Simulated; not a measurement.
# The (100) face of hcp Y (10-atom slab): surface electronic structure, part 3 of 3

How far below the vacuum do the levels of the (100) face of hcp Y (10-atom slab) lie, and where along the normal do they sit?

DFT, PBEsol, plane-wave PAW, default files, scalar-relativistic.

So far, work function, upper face (eV): step 2 (relaxation) 2.90.

## Step 3: Layer-resolved bands, DOS and potential (continued)

The planar mean, electrostatic potential oscillates, so the rows of the table below give means over windows of 3.06 Å about each position, cut where the curve ends. Its maxima inside the range that stand out by 2 % of the span (Å: eV): 9.3: -2.02, 12.2: -0.822, 15.4: -0.588, 18.5: -0.822, 21.5: -2.02. Its minima: 8.4: -6.10, 10.7: -9.62, 13.8: -9.36, 16.9: -9.36, 20.1: -9.62, 22.3: -6.10.

From the Fermi level. The planar mean, electrostatic potential by z; means over each step:

```csv
z (Å),"planar mean, electrostatic potential (eV)"
1.53,2.90
4.59,2.86
7.65,-1.64
10.71,-5.76
13.77,-5.64
16.83,-5.63
19.89,-5.70
22.95,-1.86
26.01,2.84
29.07,2.90
```

Shapes are the site's partial DOS without matrix elements, which overweights lines from ligand s bands. The intensity, Y L-beta2 by emission energy less the core level's binding energy, zero at the Fermi level; read off at these points:

emission energy less the core level's binding energy (eV), intensity, Y L-beta2 (% of the unpolarised maximum) and a bar:
```
    -25.0        0.6 
    -24.0        1.2 
    -23.0        2.1 #
    -22.0        1.9 
    -21.0        1.0 
    -20.0        0.6 
    -19.0        0.5 
    -18.0        0.4 
    -17.0        0.4 
    -16.0        0.4 
    -15.0        0.5 
    -14.0        0.5 
    -13.0        0.6 
    -12.0        0.7 
    -11.0        0.8 
    -10.0        1.0 
     -9.0        1.3 
     -8.0        1.7 
     -7.0        2.3 #
     -6.0        3.3 #
     -5.0        5.3 #
     -4.0        9.7 ###
     -3.0       21.6 ######
     -2.0       52.7 ################
     -1.0       94.1 ############################
     -0.6       99.9 ##############################
      0.0       81.4 ########################
      1.0       29.9 #########
```

Shapes are the site's partial DOS without matrix elements, which overweights lines from ligand s bands. Emission peaks, by row:

```csv
line,energy (eV),height (%)
Y L-beta2,-0.6,100
```

The spectra weight each projected shell by its atomic cross section (Dirac–Hartree–Slater) and angular factor, for unpolarised light with the analyser at 90° from the beam. Broadening, on top of any smearing of the DOS itself: a Gaussian of 0.3 eV and a Lorentzian of 0.05 eV plus 0.03 times the binding energy (full widths), Fermi edge at 77 K. Each atom is damped by exp[−depth/(λ cos θ)], θ = 30° from the normal, λ from the universal curve. Curves are cut 10 eV under the photon energy, above any shell that the free atom's threshold puts out of reach, or at the lower edge of the window: 11.2 eV at 21.2 eV, 25.4 eV at 100 eV, 25.4 eV at 1486.7 eV, 25.4 eV at 5414.7 eV and 25.4 eV at 9251.7 eV. A star in tables and legends marks shells that hold the states left over by the projection (0.7 % of the filled ones), a stand-in for orbitals that the files don't project on. Dipole terms alone, which is rough above 3 keV; no background, satellites or final-state effects.

Share of each shell in the spectrum's area (%), by photon energy:

```csv
shell,21.2 eV,100 eV,1486.7 eV,5414.7 eV,9251.7 eV
Y 5s,0.5,4.5,1.4,2.9,4.4
Y 4p,0.0,83.2,92.7,95.4,94.7
Y 4d,99.4,12.2,5.8,1.6,0.9
```

Cross sections used, in Mb an electron:

```csv
shell,21.2 eV,100 eV,1486.7 eV,5414.7 eV,9251.7 eV
Y 5s,0.034,0.014,2.0e-4,1.6e-5,4.8e-6
Y 4p,-,0.062,0.0021,8.9e-5,1.9e-5
Y 4d,4.2,0.028,4.0e-4,4.7e-6,5.8e-7
```

Regions along c: top from 20.0 to 26.4 Å, middle from 13.0 to 17.7 Å.

States with weight above 0.08 nearest the zero at X of the zone, within the window kept, -4.5 to 1.7 eV (levels that the program groups as degenerate share a row):

```
E (eV)  weight, total  weight, top  weight, middle
 -0.61           1.00         0.26            0.08
 -0.57           1.00         0.36            0.20
 -0.26           1.00         0.25            0.29
 -0.21           1.00         0.03            0.77
 -0.11           1.00         0.23            0.33
 -0.07           1.00         0.16            0.42
  0.45           1.00         0.49            0.00
  0.45           1.00         0.48            0.00
  0.55           1.00         0.41            0.04
  0.59           1.00         0.41            0.03
```

States with weight above 0.08 nearest the zero at Γ of the zone, within the window kept, -4.5 to 1.7 eV (levels that the program groups as degenerate share a row):

```csv
E (eV),"weight, total","weight, top","weight, middle"
-0.72,1.00,0.07,0.46
-0.43,1.00,0.21,0.12
-0.16,1.00,0.45,0.04
-0.13,1.00,0.43,0.07
-0.01,1.00,0.30,0.32
0.08,1.00,0.14,0.42
0.40,1.00,0.29,0.10
0.47,1.00,0.18,0.40
0.71,1.00,0.14,0.39
0.72,1.00,0.43,0.03
```

States with weight above 0.08 nearest the zero at Y of the zone, within the window kept, -4.5 to 1.7 eV (levels that the program groups as degenerate share a row):

```csv
E (eV),"weight, total","weight, top","weight, middle"
-0.08,2.00,0.85,0.13
0.04,2.00,0.42,0.56
0.19,2.00,0.45,0.61
0.35,2.00,0.52,0.63
0.62,2.00,0.56,0.52
0.86,2.00,0.38,0.86
1.05,2.00,0.66,0.09
1.27,2.00,0.14,1.12
1.41,2.00,0.28,0.91
1.60,2.00,0.33,0.69
```

States with weight above 0.08 nearest the zero at S of the zone, within the window kept, -4.5 to 1.7 eV (levels that the program groups as degenerate share a row):

```csv
E (eV),"weight, total","weight, top","weight, middle"
-0.64,2.00,0.89,0.15
-0.33,2.00,0.77,0.17
0.07,2.00,0.15,1.24
0.11,2.00,0.18,0.92
0.24,2.00,0.27,0.48
0.41,2.00,0.64,0.31
0.56,2.00,0.37,0.79
0.76,2.00,0.69,0.21
0.94,2.00,0.22,1.09
1.12,2.00,0.34,0.71
```

The largest force component on a free atom is 0.016 eV/Å, so the atoms are at rest for these settings too. At the Fermi level the DOS is 22.12 states/eV a cell, and on the broadened curves Y 4d holds 88 % of the total there.

## Step 4: What came out

```yaml
work_function: 2.90 eV
states_held_at_the_top: -0.16 eV at Γ (45 % on each face); 0.45 eV at X (49 % on each face); 0.45 eV at X (48 % on each face); 0.55 eV at X (41 % on each face)
y_4d_centre_of_the_filled_part_above_minus_10_ev_from_the_plotted_curve_middle: -0.95 eV
y_4d_centre_of_the_filled_part_above_minus_10_ev_from_the_plotted_curve_layer_1: -0.70 eV
y_4d_centre_of_the_filled_part_above_minus_10_ev_from_the_plotted_curve_layer_3: -0.89 eV
```

In words: The Fermi level of the (100) face of hcp Y (10-atom slab) lies 2.90 eV below the vacuum. 10 levels of weight over 0.3 between −3.0 and 1.7 eV at the labelled points keep to the outer layers (over 36 % in the top region, under 6 % in the middle), as surface states do; of these the nearest to the zero is at -0.16 eV (Γ). At 21.2 eV the valence spectrum has its highest listed peak within 10.8 eV at 0.2 eV (Y 4d). At 1486.7 eV the valence spectrum has its highest listed peak within 13 eV at 0.2 eV (Y 4d), and the deeper Y 4p line at 22.5 eV is higher still (without the spin–orbit splitting that a measurement shows). The shell named is the one with most of the intensity, cross sections included, not always the one with most states there. Small or evenly spaced maxima in the DOS and spectra can be ripples of the k-mesh or the slab's few quantum-well levels.

Measured cost of the runs behind these results (PBEsol, Y, 10 atoms, cutoff 420 eV), all on 4 threads of Arm Neoverse V1, shared host:

| run | k-mesh | wall time |
| --- | --- | --- |
| relaxation of atoms | 8×6×1 | 62 s |
| SCF, states at listed k-points, fields at the nuclei and DOS | 10×8×1 | 59 s |

[Logs are printed without paths, hosts, clocks, repeated set-up lines and the standing remarks that a program may print on its own settings, such as how far it seeks lower states.]

[Hosts, paths, dates, database ids (printed as entryN), source tags and the programs' standing remarks are cut or masked in the printed files.]

[Maps of the electrostatic potential energy from the program leave out the sawtooth potential of an applied field or a dipole correction, so their vacuum need not be flat; work functions include it.]
